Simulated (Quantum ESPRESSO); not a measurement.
**GdMg: orders under volume**

Aim: follow moments and order energies of GdMg with volume.

Main program and level: Quantum ESPRESSO 7.5; PBE; plane waves with SSSP 1.3 efficiency PBE potentials, no spin-orbit coupling.

**1. Set-up**

Symmetry: Pm-3m, No. 221, cubic system. Conventional cell: a = 3.824 Å, b = 3.824 Å, c = 3.824 Å, α = 90.00°, β = 90.00°, γ = 90.00°. Nearest to Gd lie 8 Mg at 3.31 Å. Mg has 8 Gd at 3.31 Å nearest. Farther neighbours are not listed.

The cell comes from the Crystallography Open Database.

**2. Volume 0.8, ferro +**

All lengths scale alike; the factor is that of the volume. Atoms keep their fractional places. Seeded atoms are those given a starting moment.

ASE passes magmoms on as starting_magnetization. pw.x reads values of 1 or more as Bohr magnetons; where all are smaller, it reads them as fractions of the valence charge.

pw.py reads:

```python
from ase import Atoms
from ase.calculators.espresso import Espresso, EspressoProfile

atoms = Atoms(['Gd', 'Mg'],
    cell=[[3.54988714, 0.0, 0.0],
         [0.0, 3.54988714, 0.0],
         [0.0, 0.0, 3.54988714]],
    scaled_positions=[[0.0, 0.0, 0.0],
         [0.5, 0.5, 0.5]],
    pbc=True,
    magmoms=[7.0, 0.0])
input_data = {
    'control': {'calculation': 'scf', 'prefix': 'pwscf', 'outdir': './tmp', 'disk_io': 'nowf', 'tprnfor': True, 'tstress': True},
    'system': {'ecutwfc': 50.0, 'ecutrho': 600.0, 'nbnd': 20, 'occupations': 'smearing', 'smearing': 'fd', 'degauss': 0.00999582, 'nspin': 2},
    'electrons': {'conv_thr': 4e-09, 'electron_maxstep': 150, 'mixing_beta': 0.3, 'mixing_mode': 'local-TF'},
}
atoms.calc = Espresso(
    profile=EspressoProfile(command='mpirun -n 4 pw.x -nk 4', pseudo_dir='pseudo'),
    pseudopotentials={'Gd': 'Gd.paw.z_18.atompaw.wentzcovitch.v1.2.upf', 'Mg': 'Mg.pbe-n-kjpaw_psl.0.3.0.UPF'},
    input_data=input_data,
    kpts=(8, 8, 8),
    koffset=(0, 0, 0))
atoms.get_potential_energy()
energy = atoms.calc.results['free_energy']
print(f'free energy: {energy:.6f} eV')
print('site moments (muB):', atoms.get_magnetic_moments().round(3))
```

Launch:

```sh
> OMP_NUM_THREADS=1 python3 pw.py > pw.log
```

Log:

```text
free energy: -9763.534591 eV
site moments (muB): [7.13  0.021]

--- espresso.pwo ---
Program PWSCF v.7.5 starts

Warning: card &CELL ignored
Warning: card &FCP ignored
Warning: card &RISM ignored

     file Gd.paw.z_18.atompaw.wentzcovitch.v1.2.upf: wavefunction(s)  6S 0P 5D 0D 4F 0F renormalized
     file Mg.pbe-n-kjpaw_psl.0.3.0.UPF: wavefunction(s)  3S renormalized
     Message from routine setup:
     using ibrav=0 with symmetry is DISCOURAGED, use correct ibrav instead

     K-points division:     npool     =       4
     Subspace diagonalization in iterative solution of the eigenvalue problem:

     bravais-lattice index     =            0
     lattice parameter (alat)  =       6.7083  a.u.
     unit-cell volume          =     301.8841 (a.u.)^3
     number of atoms/cell      =            2
     number of atomic types    =            2
     number of electrons       =        20.00
     number of Kohn-Sham states=           20
     kinetic-energy cutoff     =      50.0000  Ry
     charge density cutoff     =     600.0000  Ry
     scf convergence threshold =      4.0E-09
     mixing beta               =       0.3000
     number of iterations used =            8  local-TF  mixing
     Exchange-correlation= SLA  PW   PBX  PBC
                           (   1   4   3   4   0   0   0)

     celldm(1)=   6.708314  celldm(2)=   0.000000  celldm(3)=   0.000000
     celldm(4)=   0.000000  celldm(5)=   0.000000  celldm(6)=   0.000000

     crystal axes: (cart. coord. in units of alat)
               a(1) = (   1.000000   0.000000   0.000000 )
               a(2) = (   0.000000   1.000000   0.000000 )
               a(3) = (   0.000000   0.000000   1.000000 )

     reciprocal axes: (cart. coord. in units 2 pi/alat)
               b(1) = (  1.000000  0.000000  0.000000 )
               b(2) = (  0.000000  1.000000  0.000000 )
               b(3) = (  0.000000  0.000000  1.000000 )

     PseudoPot. # 1 for Gd read from file:
     Gd.paw.z_18.atompaw.wentzcovitch.v1.2.upf
     Pseudo is Projector augmented-wave + core cor, Zval = 18.0

     PseudoPot. # 2 for Mg read from file:
     Mg.pbe-n-kjpaw_psl.0.3.0.UPF
     Pseudo is Projector augmented-wave + core cor, Zval =  2.0

     atomic species   valence    mass     pseudopotential
     Gd               18.00   157.25000     Gd( 1.00)
     Mg                2.00    24.30500     Mg( 1.00)

     Starting magnetic structure
     atomic species   magnetization
     Gd              0.389
     Mg              0.000

     48 Sym. Ops., with inversion, found

   Cartesian axes

     site n.     atom                  positions (alat units)
         1        Gd     tau(   1) = (   0.0000000   0.0000000   0.0000000  )
         2        Mg     tau(   2) = (   0.5000000   0.5000000   0.5000000  )

     number of k points=    35  Fermi-Dirac smearing, width (Ry)=  0.0100
                       cart. coord. in units 2pi/alat
        k(    1) = (   0.0000000   0.0000000   0.0000000), wk =   0.0019531
        k(    2) = (   0.0000000   0.0000000   0.1250000), wk =   0.0117188
        k(    3) = (   0.0000000   0.0000000   0.2500000), wk =   0.0117188
        k(    4) = (   0.0000000   0.0000000   0.3750000), wk =   0.0117188
        k(    5) = (   0.0000000   0.0000000  -0.5000000), wk =   0.0058594
        [... 30 further k-points ...]

     Dense  grid:    74773 G-vectors     FFT dimensions: (  54,  54,  54)

     Smooth grid:    14363 G-vectors     FFT dimensions: (  32,  32,  32)

     Generating pointlists ...
     new r_m :   0.3572 (alat units)  2.3964 (a.u.) for type    1
     new r_m :   0.3572 (alat units)  2.3964 (a.u.) for type    2

     Initial potential from superposition of free atoms

     starting charge      19.9939, renormalised to      20.0000
     Starting wfcs are   36 randomized atomic wfcs
     Checking if some PAW data can be deallocated...

     Self-consistent Calculation

     iteration #  1     ecut=    50.00 Ry     beta= 0.30
     Davidson diagonalization with overlap
     ethr =  1.00E-02,  avg # of iterations =  4.2

     total energy              =    -717.17170043 Ry
     estimated scf accuracy    <       0.89699302 Ry

     total magnetization       =     6.48 Bohr mag/cell
     absolute magnetization    =     6.48 Bohr mag/cell

     iteration #  2     ecut=    50.00 Ry     beta= 0.30
     Davidson diagonalization with overlap
     ethr =  4.48E-03,  avg # of iterations =  2.2

     total energy              =    -717.48642700 Ry
     estimated scf accuracy    <       0.43739849 Ry

     total magnetization       =     7.60 Bohr mag/cell
     absolute magnetization    =     7.60 Bohr mag/cell

     [... further iterations left out ...]

     iteration # 16     ecut=    50.00 Ry     beta= 0.30
     Davidson diagonalization with overlap
     ethr =  5.35E-11,  avg # of iterations =  2.9

     total energy              =    -717.60661928 Ry
     estimated scf accuracy    <       0.00000005 Ry

     total magnetization       =     7.45 Bohr mag/cell
     absolute magnetization    =     7.45 Bohr mag/cell

     iteration # 17     ecut=    50.00 Ry     beta= 0.30
     Davidson diagonalization with overlap
     ethr =  5.35E-11,  avg # of iterations =  2.3

     Magnetic moment per site  (integrated on atomic sphere of radius R)
     atom   1 (R=0.357)  charge= 15.8530  magn=  7.1295
     atom   2 (R=0.357)  charge=  1.2606  magn=  0.0207

     End of self-consistent calculation

     [... lines left out ...]
     the Fermi energy is    11.2058 ev

!    total energy              =    -717.60661929 Ry
     total all-electron energy =     -1084.660828 Ry
     estimated scf accuracy    <          1.7E-09 Ry
     smearing contrib. (-TS)   =      -0.00881667 Ry
     internal energy E=F+TS    =    -717.59780262 Ry

     The total energy is F=E-TS. E is the sum of the following terms:
     one-electron contribution =    -121.18468868 Ry
     hartree contribution      =      73.25361655 Ry
     xc contribution           =     -25.39164751 Ry
     ewald contribution        =    -147.33551443 Ry
     one-center paw contrib.   =    -496.93956854 Ry

     total magnetization       =     7.45 Bohr mag/cell
     absolute magnetization    =     7.45 Bohr mag/cell

     convergence has been achieved in  17 iterations

     Forces acting on atoms (cartesian axes, Ry/au):

     atom    1 type  1   force =     0.00000000    0.00000000    0.00000000
     atom    2 type  2   force =     0.00000000    0.00000000    0.00000000

     Total force =     0.000000     Total SCF correction =     0.000000

     Computing stress (Cartesian axis) and pressure

          total   stress  (Ry/bohr**3)                   (kbar)     P=      132.66
   0.00090178   0.00000000   0.00000000          132.66        0.00        0.00
   0.00000000   0.00090178   0.00000000            0.00      132.66        0.00
   0.00000000   0.00000000   0.00090178            0.00        0.00      132.66

=------------------------------------------------------------------------------=
   JOB DONE.
=------------------------------------------------------------------------------=
```

Run time: 44 s. Hardware: 4 MPI ranks of Arm Neoverse V1, shared host; peak memory 1.1 GiB.

Spin moment in the atom's sphere by atom:

| atom | spin moment in the atom's sphere (μB) |
| --- | --- |
| Gd1 | 7.13 |
| Mg2 | 0.02 |

This step gave:

- smearing term TS: 0.1200 eV
- pressure: 13.27 GPa
- magnetization: 7.446 μB
- absolute magnetization: 7.449 μB
- final state: ferromagnetic

**3. Volume 0.8, antiferro q=(0,0,1/2) +-**

The wavevector q is in fractions of the reciprocal vectors of the crystal's primitive cell, as the cells of these inputs are built from it; moments change sign between cells as cos(2π q·R).

pw.py reads:

```python
from ase import Atoms
from ase.calculators.espresso import Espresso, EspressoProfile

atoms = Atoms(['Gd', 'Gd', 'Mg', 'Mg'],
    cell=[[3.54988714, 0.0, 0.0],
         [0.0, 3.54988714, 0.0],
         [0.0, 0.0, 7.09977428]],
    scaled_positions=[[0.0, 0.0, 0.0],
         [0.0, 0.0, 0.5],
         [0.5, 0.5, 0.25],
         [0.5, 0.5, 0.75]],
    pbc=True,
    magmoms=[7.0, -7.0, 0.0, 0.0])
input_data = {
    'control': {'calculation': 'scf', 'prefix': 'pwscf', 'outdir': './tmp', 'disk_io': 'nowf', 'tprnfor': True, 'tstress': True},
    'system': {'ecutwfc': 50.0, 'ecutrho': 600.0, 'nbnd': 28, 'occupations': 'smearing', 'smearing': 'fd', 'degauss': 0.00999582, 'nspin': 2},
    'electrons': {'conv_thr': 8e-09, 'electron_maxstep': 150, 'mixing_beta': 0.3, 'mixing_mode': 'local-TF'},
}
atoms.calc = Espresso(
    profile=EspressoProfile(command='mpirun -n 4 pw.x -nk 4', pseudo_dir='pseudo'),
    pseudopotentials={'Gd': 'Gd.paw.z_18.atompaw.wentzcovitch.v1.2.upf', 'Mg': 'Mg.pbe-n-kjpaw_psl.0.3.0.UPF'},
    input_data=input_data,
    kpts=(8, 8, 4),
    koffset=(0, 0, 0))
atoms.get_potential_energy()
energy = atoms.calc.results['free_energy']
print(f'free energy: {energy:.6f} eV')
print('site moments (muB):', atoms.get_magnetic_moments().round(3))
```

Launch:

```sh
> OMP_NUM_THREADS=1 python3 pw.py > pw.log
```

Log:

```text
     [... lines left out ...]
free energy: -19527.106036 eV
site moments (muB): [ 7.15 -7.15  0.    0.  ]
--- espresso.pwo ---
Program PWSCF v.7.5 starts
     [... lines left out ...]
     number of atoms/cell      =            4
     [... lines left out ...]
     number of electrons       =        40.00
     number of Kohn-Sham states=           28
     kinetic-energy cutoff     =      50.0000  Ry
     charge density cutoff     =     600.0000  Ry
     scf convergence threshold =      8.0E-09
     [... lines left out ...]
     16 Sym. Ops., with inversion, found
     [... lines left out ...]
     number of k points=    45  Fermi-Dirac smearing, width (Ry)=  0.0100
     [... lines left out ...]
     iteration # 22     ecut=    50.00 Ry     beta= 0.30
     [... lines left out ...]
     Magnetic moment per site  (integrated on atomic sphere of radius R)
     atom   1 (R=0.357)  charge= 15.8543  magn=  7.1495
     atom   2 (R=0.357)  charge= 15.8542  magn= -7.1495
     atom   3 (R=0.357)  charge=  1.2573  magn=  0.0000
     atom   4 (R=0.357)  charge=  1.2573  magn=  0.0000
     [... lines left out ...]
     the Fermi energy is    11.1982 ev
!    total energy              =   -1435.21594729 Ry
     [... lines left out ...]
     estimated scf accuracy    <          5.2E-09 Ry
     smearing contrib. (-TS)   =      -0.01647008 Ry
     [... lines left out ...]
     total magnetization       =     0.00 Bohr mag/cell
     absolute magnetization    =    15.02 Bohr mag/cell
     convergence has been achieved in  22 iterations
     [... lines left out ...]
     Total force =     0.000013     Total SCF correction =     0.000047
     [... lines left out ...]
          total   stress  (Ry/bohr**3)                   (kbar)     P=      129.12
     [... lines left out ...]
```

Elapsed: 3.1 min, on 4 MPI ranks; peak memory 2.1 GiB.

Spin moment in the atom's sphere by atom:

| atom | spin moment in the atom's sphere (μB) |
| --- | --- |
| Gd1 | 7.15 |
| Gd2 | -7.15 |
| Mg3 | 0.00 |
| Mg4 | 0.00 |

Numbers from this step:

```
smearing term TS       : 0.2241 eV
pressure               : 12.91 GPa
magnetization          : 0 μB
absolute magnetization : 15.02 μB
final state            : antiferromagnetic
```

**4. Volume 0.8, no spin polarisation**

pw.py reads:

```python
from ase import Atoms
from ase.calculators.espresso import Espresso, EspressoProfile

atoms = Atoms(['Gd', 'Mg'],
    cell=[[3.54988714, 0.0, 0.0],
         [0.0, 3.54988714, 0.0],
         [0.0, 0.0, 3.54988714]],
    scaled_positions=[[0.0, 0.0, 0.0],
         [0.5, 0.5, 0.5]],
    pbc=True)
input_data = {
    'control': {'calculation': 'scf', 'prefix': 'pwscf', 'outdir': './tmp', 'disk_io': 'nowf', 'tprnfor': True, 'tstress': True},
    'system': {'ecutwfc': 50.0, 'ecutrho': 600.0, 'nbnd': 16, 'occupations': 'smearing', 'smearing': 'fd', 'degauss': 0.00999582},
    'electrons': {'conv_thr': 4e-09, 'electron_maxstep': 150, 'mixing_beta': 0.3, 'mixing_mode': 'local-TF'},
}
atoms.calc = Espresso(
    profile=EspressoProfile(command='mpirun -n 4 pw.x -nk 4', pseudo_dir='pseudo'),
    pseudopotentials={'Gd': 'Gd.paw.z_18.atompaw.wentzcovitch.v1.2.upf', 'Mg': 'Mg.pbe-n-kjpaw_psl.0.3.0.UPF'},
    input_data=input_data,
    kpts=(8, 8, 8),
    koffset=(0, 0, 0))
atoms.get_potential_energy()
energy = atoms.calc.results['free_energy']
print(f'free energy: {energy:.6f} eV')
```

Launch:

```sh
> OMP_NUM_THREADS=1 python3 pw.py > pw.log
```

Log:

```text
     [... lines left out ...]
free energy: -9756.763234 eV
--- espresso.pwo ---
Program PWSCF v.7.5 starts
     [... lines left out ...]
     number of atoms/cell      =            2
     [... lines left out ...]
     number of electrons       =        20.00
     number of Kohn-Sham states=           16
     kinetic-energy cutoff     =      50.0000  Ry
     charge density cutoff     =     600.0000  Ry
     scf convergence threshold =      4.0E-09
     [... lines left out ...]
     48 Sym. Ops., with inversion, found
     [... lines left out ...]
     number of k points=    35  Fermi-Dirac smearing, width (Ry)=  0.0100
     [... lines left out ...]
     iteration # 17     ecut=    50.00 Ry     beta= 0.30
     [... lines left out ...]
     the Fermi energy is    10.9856 ev
!    total energy              =    -717.10893369 Ry
     [... lines left out ...]
     estimated scf accuracy    <          2.8E-10 Ry
     smearing contrib. (-TS)   =      -0.08710448 Ry
     [... lines left out ...]
     convergence has been achieved in  17 iterations
     [... lines left out ...]
     Total force =     0.000000     Total SCF correction =     0.000000
     [... lines left out ...]
          total   stress  (Ry/bohr**3)                   (kbar)     P=      115.58
     [... lines left out ...]
```

Wall time 26 s (4 MPI ranks); peak memory 1.1 GiB; 1.7 min of CPU time.

Numbers from this step:

```
smearing term TS : 1.185 eV
pressure         : 11.56 GPa
final state      : non-magnetic (no spin polarisation)
```

(Continued in part 2 of 2.)

[Logs and program files are shortened in this print: banners, set-up blocks, solver, clock and traceback lines can be left out without a mark of their own.]

[Logs are printed without paths, hosts, clocks, repeated set-up lines and the standing remarks that a program may print on its own settings, such as how far it seeks lower states.]

[Hosts, paths, dates, database ids (printed as entryN), source tags and the programs' standing remarks are cut or masked in the printed files.]

[Where a cell is said to come from a database of computed structures, the database is the Materials Project.]
